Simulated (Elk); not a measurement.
# Cost against accuracy in the optics of RbBr

Settings are changed, step by step, from a base run on RbBr. The cell comes from an older database entry, whose edges can differ from later determinations, mostly by under a per cent.

Main program and level: Elk 11.2.3 (patched build); DFT, PBE, all-electron APW+lo, Dirac cores, scalar-relativistic bands, independent-particle optical response without local fields.

The database entry behind the starting cell differs from later determinations by our own check (about 0.5 % short), so it need not match the best structure at ambient conditions.

## Step 1: Starting point

Symmetry: Fm-3m, No. 225, cubic system. The conventional cell has a = 6.854 Å, b = 6.854 Å, c = 6.854 Å, α = 90.00°, β = 90.00°, γ = 90.00°. Nearest to Rb lie 6 Br at 3.43 Å. Nearest to Br lie 6 Rb at 3.43 Å. Farther neighbours and most contacts between anions are not listed.

## Step 2: Ground state

The self-consistent density comes first; it also tells whether there is a gap, which decides the occupations and the need for a Drude term.

This step: DFT, PBE, all-electron APW+lo, Dirac cores, scalar-relativistic bands, ground state (Elk 11.2.3 (patched build)).

Input file elk.in:

```
tasks
  0
  120

xctype
  20

nempty
  14

lorbcnd
  .true.

rgkmax
  7.0

swidth
  0.0018375

maxscl
  100

epsengy
  1e-05

sppath
  './'

avec
  0.000000000000 6.476091429093 6.476091429093
  6.476091429093 0.000000000000 6.476091429093
  6.476091429093 6.476091429093 0.000000000000

atoms
  2
  'Rb.in'
  1
  0.000000000000 0.000000000000 0.000000000000   0.000 0.000 0.000
  'Br.in'
  1
  0.500000000000 0.500000000000 0.500000000000   0.000 0.000 0.000

ngridk
  9 9 9
```

Started as:

```
$ OMP_NUM_THREADS=4 elk
```

Numbers of over 12 decimals in the logs are rounded to 6 here.

What it wrote:

```text
┌─────────────────────────┐
│ Elk code version 11.2.3 │
└─────────────────────────┘

All units are atomic (Hartree, Bohr, etc.)

┌─────────────────────────────────────────────────┐
│ Ground-state run starting from atomic densities │
└─────────────────────────────────────────────────┘

Lattice vectors :
   0.000000000       6.476091429       6.476091429
   6.476091429       0.000000000       6.476091429
   6.476091429       6.476091429       0.000000000

Reciprocal lattice vectors :
 -0.4851062849      0.4851062849      0.4851062849
[...]
Charges :
 core                        :    46.00000000
 valence                     :    26.00000000
 interstitial                :    3.072015539
 muffin-tins (core leakage)
  species : 1 (Rb)
   atom 1                    :    35.40331500     (  0.9265765969E-04)
  species : 2 (Br)
   atom 1                    :    33.52466946     (  0.2297303294E-04)
 total in muffin-tins        :    68.92798446
 total calculated charge     :    71.99989627
 total charge                :    72.00000000
 error                       :   0.1037325494E-03

┌──────────────────────────────┐
│ Self-consistent loop stopped │
└──────────────────────────────┘

Wrote STATE.OUT
[key lines of the parts left out:]
total energy                :     -5588.2556195938
```

It took 11 s on 4 threads of Arm Neoverse V1, shared host; peak memory 0.11 GiB.

Read-outs, printed or worked out from the files:

```
total energy           : -5588 Ha
Fermi energy           : 0.7081 eV
DOS at the Fermi level : 2.00e-9 states/eV/cell
gap on the k-mesh      : 4.382 eV
direct gap on the mesh : 4.382 eV
```

There is a gap, 4.38 eV on this mesh (points off the mesh can give less), so no carriers' term is needed.

## Step 3: Independent particles

The spectrum is a sum over vertical transitions between filled and empty bands at the fixed density, so many empty bands are needed.

This step: DFT, PBE, all-electron APW+lo, Dirac cores, scalar-relativistic bands, independent-particle optical response without local fields (Elk 11.2.3 (patched build)).

Changes to elk.in since step 2:

```diff
@@ -1,4 +1,6 @@
 tasks
-  0
-  120
+  121
+
+optcomp
+  1 1
 
@@ -17,9 +19,7 @@
 swidth
-  0.0018375
+  0.0055124
 
-maxscl
-  100
-
-epsengy
-  1e-05
+wplot
+  400 100 0
+  0.0 0.80849
```

Started as:

```
$ OMP_NUM_THREADS=4 elk
```

What it wrote:

```text
┌─────────────────────────────────┐
│ Elk code version 11.2.3 started │
└─────────────────────────────────┘

Info(readinput): the functional depends on the density's gradient
 muffin-tin radial points multiplied by    2.00000
 (not where nrmtscf is given)

┌────────────────────┐
│ Current task : 121 │
└────────────────────┘

Info(dielectric):
 dielectric tensor written to EPSILON_ij.OUT
 optical conductivity written to SIGMA_ij.OUT
 for components
  i = 1, j = 1

┌──────────────────┐
│ Elk code stopped │
└──────────────────┘
```

The job ended after 1.3 s (4 threads; peak memory 0.04 GiB).

Read-outs, printed or worked out from the files:

| Item | Value |
| --- | --- |
| electronic dielectric constant ε∞, mean over x, y and z (by symmetry where fewer were run) | 2.772 |
| main peak of Im epsilon, first axis | 7.199 eV |

The Im ε, E ∥ x has structure finer than the step of the table below, so its rows give means over 0.5 eV, whole bins alone (the curve runs from 0 to 21.9 eV). Peaks (eV: height): 7.21: 4.06, 9.30: 3.99, 14.80: 2.13, 17.49: 1.95, 19.80: 1.58.

Values under the direct gap are tails of Lorentzian lines. The Im ε, E ∥ x by photon energy; means over each step:

| photon energy (eV) | Im ε, E ∥ x |
| --- | --- |
| 0.5 | 0.00376 |
| 1.0 | 0.00776 |
| 1.5 | 0.0123 |
| 2.0 | 0.0178 |
| 2.5 | 0.0250 |
| 3.0 | 0.0353 |
| 3.5 | 0.0526 |
| 4.0 | 0.0962 |
| 4.5 | 0.323 |
| 5.0 | 0.612 |
| 5.5 | 0.990 |
| 6.0 | 1.76 |
| 6.5 | 2.52 |
| 7.0 | 3.54 |
| 7.5 | 2.98 |
| 8.0 | 1.95 |
| 8.5 | 2.23 |
| 9.0 | 3.62 |
| 9.5 | 3.53 |
| 10.0 | 2.64 |
| 10.5 | 1.57 |
| 11.0 | 1.05 |
| 11.5 | 0.883 |
| 12.0 | 0.921 |
| 12.5 | 0.887 |
| 13.0 | 0.764 |
| 13.5 | 0.630 |
| 14.0 | 1.09 |
| 14.5 | 1.97 |
| 15.0 | 1.88 |
| 15.5 | 1.68 |
| 16.0 | 1.34 |
| 16.5 | 1.01 |
| 17.0 | 1.38 |
| 17.5 | 1.87 |
| 18.0 | 1.82 |
| 18.5 | 1.24 |
| 19.0 | 0.934 |
| 19.5 | 1.21 |
| 20.0 | 1.28 |
| 20.5 | 0.746 |
| 21.0 | 0.789 |
| 21.5 | 0.463 |

## Step 4: RPA with local fields

The induced potential is part of this response.

This step: DFT, PBE, all-electron APW+lo, Dirac cores, scalar-relativistic bands, RPA, optical limit (Elk 11.2.3 (patched build)).

Changes to elk.in since step 3:

```diff
@@ -1,3 +1,9 @@
 tasks
-  121
+  320
+
+fxctype
+  1
+
+gmaxrf
+  2.2
```

Started as:

```
$ OMP_NUM_THREADS=4 elk
```

What it wrote:

```text
┌─────────────────────────────────┐
│ Elk code version 11.2.3 started │
└─────────────────────────────────┘

Info(readinput): the functional depends on the density's gradient
 muffin-tin radial points multiplied by    2.00000
 (not where nrmtscf is given)

┌────────────────────┐
│ Current task : 320 │
└────────────────────┘

Info(tddftlr):
 Dielectric tensor written to EPSILON_TDDFT_ij.OUT
 Inverse written to EPSINV_TDDFT_ij.OUT
 Macroscopic part written to EPSM_TDDFT_ij.OUT
 for components
  i = 1, j = 1

 Faraday angle parameters Δδ and Δβ written to FARADAY.OUT
 MOKE Kerr angle written to KERR_TDDFT.OUT
 Magnetic linear dichroism (MLD) spectrum written to MLD.OUT

 Note that the q-vector is zero and therefore the head of the
 tensor is a 3 × 3 matrix and the wings are 3 × ngrf matrices

┌──────────────────┐
│ Elk code stopped │
└──────────────────┘
```

The job ended after 13 min (4 threads; peak memory 0.38 GiB; 43 min of CPU time).

Read-outs, printed or worked out from the files:

| Quantity | Value |
| --- | --- |
| electronic dielectric constant ε∞, mean over x, y and z (by symmetry where fewer were run) | 2.326 |
| main peak of Im epsilon, first axis | 7.274 eV |

The runs together. Table of Im ε by photon energy; read off at these points:

| photon energy (eV) | base run | RPA with local fields |
| --- | --- | --- |
| 0.0 | 0 | - |
| 1.0 | 0.00774 | 0.00539 |
| 2.0 | 0.0177 | 0.0124 |
| 3.0 | 0.0350 | 0.0246 |
| 4.0 | 0.0903 | 0.0664 |
| 5.0 | 0.516 | 0.404 |
| 6.0 | 1.93 | 1.21 |
| 7.0 | 3.32 | 2.02 |
| 7.2 | 4.05 | 2.67 |
| 7.3 | 3.64 | 2.80 |
| 8.0 | 1.81 | 1.28 |
| 9.0 | 3.76 | 1.81 |
| 9.3 | 3.99 | 2.22 |
| 10.0 | 2.54 | 2.59 |
| 11.0 | 1.04 | 1.41 |
| 12.0 | 0.938 | 0.896 |
| 13.0 | 0.764 | 0.678 |
| 14.0 | 0.985 | 0.398 |
| 14.8 | 2.12 | 0.776 |
| 15.0 | 1.85 | 0.991 |
| 16.0 | 1.41 | 1.30 |
| 17.0 | 1.41 | 0.995 |
| 17.5 | 1.95 | 0.973 |
| 18.0 | 1.93 | 0.987 |
| 19.0 | 0.953 | 0.682 |
| 19.8 | 1.58 | 0.678 |
| 20.0 | 1.31 | 0.761 |
| 21.0 | 0.853 | 0.677 |

ε∞ goes from 2.77 to 2.33 and the main peak goes from 7.20 to 7.27 eV, at 66 times the base run's time with the bands' step included (this step alone took 13 min, against 1.3 s).

## Step 5: ALDA kernel

The adiabatic LDA kernel adds short-range exchange and correlation to the response; in crystals it binds no excitons.

This step: DFT, PBE, all-electron APW+lo, Dirac cores, scalar-relativistic bands, linear-response TDDFT with the ALDA kernel, optical limit (Elk 11.2.3 (patched build)).

Changes to elk.in since step 4:

```diff
@@ -4,3 +4,3 @@
 fxctype
-  1
+  3
```

Started as:

```
$ OMP_NUM_THREADS=4 elk
```

What it wrote:

```text
┌─────────────────────────────────┐
│ Elk code version 11.2.3 started │
└─────────────────────────────────┘

Info(readinput): the functional depends on the density's gradient
 muffin-tin radial points multiplied by    2.00000
 (not where nrmtscf is given)

┌────────────────────┐
│ Current task : 320 │
└────────────────────┘

Info(tddftlr):
 Dielectric tensor written to EPSILON_TDDFT_ij.OUT
 Inverse written to EPSINV_TDDFT_ij.OUT
 Macroscopic part written to EPSM_TDDFT_ij.OUT
 for components
  i = 1, j = 1

 Faraday angle parameters Δδ and Δβ written to FARADAY.OUT
 MOKE Kerr angle written to KERR_TDDFT.OUT
 Magnetic linear dichroism (MLD) spectrum written to MLD.OUT

 Note that the q-vector is zero and therefore the head of the
 tensor is a 3 × 3 matrix and the wings are 3 × ngrf matrices

┌──────────────────┐
│ Elk code stopped │
└──────────────────┘
```

Run time: 11 min. Hardware: 4 threads; peak memory 0.38 GiB; 41 min of CPU time.

This step gave:

| Quantity | Value |
| --- | --- |
| electronic dielectric constant ε∞, mean over x, y and z (by symmetry where fewer were run) | 2.479 |
| main peak of Im epsilon, first axis | 7.200 eV |

The Im ε has structure finer than the step of the table below, so its rows give means over 1 eV, whole bins alone (the curve runs from 0.0550 to 21.9 eV). Peaks (eV: height): RPA with local fields 7.3: 2.83, 10.0: 2.68, 16.1: 1.31, 21.5: 1.05; ALDA kernel 7.2: 3.21, 9.4: 2.92, 15.6: 1.49, 21.4: 1.12.

The runs together. The Im ε by photon energy; means over each step:

| photon energy (eV) | RPA with local fields | ALDA kernel |
| --- | --- | --- |
| 1 | 0.00545 | 0.00663 |
| 2 | 0.0126 | 0.0154 |
| 3 | 0.0254 | 0.0316 |
| 4 | 0.0872 | 0.112 |
| 5 | 0.518 | 0.697 |
| 6 | 1.09 | 1.51 |
| 7 | 2.11 | 2.58 |
| 8 | 1.52 | 1.50 |
| 9 | 1.74 | 2.22 |
| 10 | 2.34 | 2.45 |
| 11 | 1.37 | 1.15 |
| 12 | 0.856 | 0.746 |
| 13 | 0.615 | 0.611 |
| 14 | 0.458 | 0.570 |
| 15 | 0.911 | 1.24 |
| 16 | 1.19 | 1.29 |
| 17 | 0.970 | 0.900 |
| 18 | 0.961 | 0.959 |
| 19 | 0.704 | 0.726 |
| 20 | 0.721 | 0.823 |
| 21 | 0.761 | 0.820 |

Against “RPA with local fields”: ε∞ goes from 2.33 to 2.48 and the main peak goes from 7.27 to 7.20 eV, at about the same cost with the bands' step included (this step alone took 11 min, against 13 min).

## Step 6: The ladder

Times include the step that made the bands; memory is that of the last step alone.

Times are for 4 threads of Arm Neoverse V1, shared host. Results by setting:

```
no.                    run  electronic dielectric constant ε∞, mean over x, y and z (by symmetry where fewer were run)  main peak of Im epsilon, first axis (eV)    time  memory (GiB)
  1  independent particles                                                                                       2.772                                     7.199    12 s          0.04
  2  RPA with local fields                                                                                       2.326                                     7.274  13 min          0.38
  3            ALDA kernel                                                                                       2.479                                     7.200  11 min          0.38
```

## Step 7: Results

| Item | Value |
| --- | --- |
| electronic dielectric constant ε∞, mean over x, y and z (by symmetry where fewer were run) (independent particles) | 2.77 |
| main peak of Im epsilon, first axis | 7.20 eV |

In words: ε∞ moves most in “RPA with local fields” (-16 %) and “ALDA kernel, local fields included” (-11 %). On the mesh the gap is 4.38 eV and the least direct gap 4.38 eV. Across the runs of step 6 the electronic dielectric constant ε∞, mean over x, y and z (by symmetry where fewer were run) runs from 2.33 (RPA with local fields) to 2.77 (independent particles), while the wall time spans a factor of 66. In the base spectrum excitons and phonon-assisted transitions are missing, and so are local fields; PBE gaps are as a rule too small, which pulls the onset down and ε∞ up. The sum runs over mesh points, so small or evenly spaced maxima can still be ripples of the mesh.

[Machine, clock and banner lines and Python warnings are left out of the logs.]

[Logs are printed without paths, hosts, clocks, repeated set-up lines and the standing remarks that a program may print on its own settings, such as how far it seeks lower states.]

[Hosts, paths, dates, database ids (printed as entryN), source tags and the programs' standing remarks are cut or masked in the printed files.]
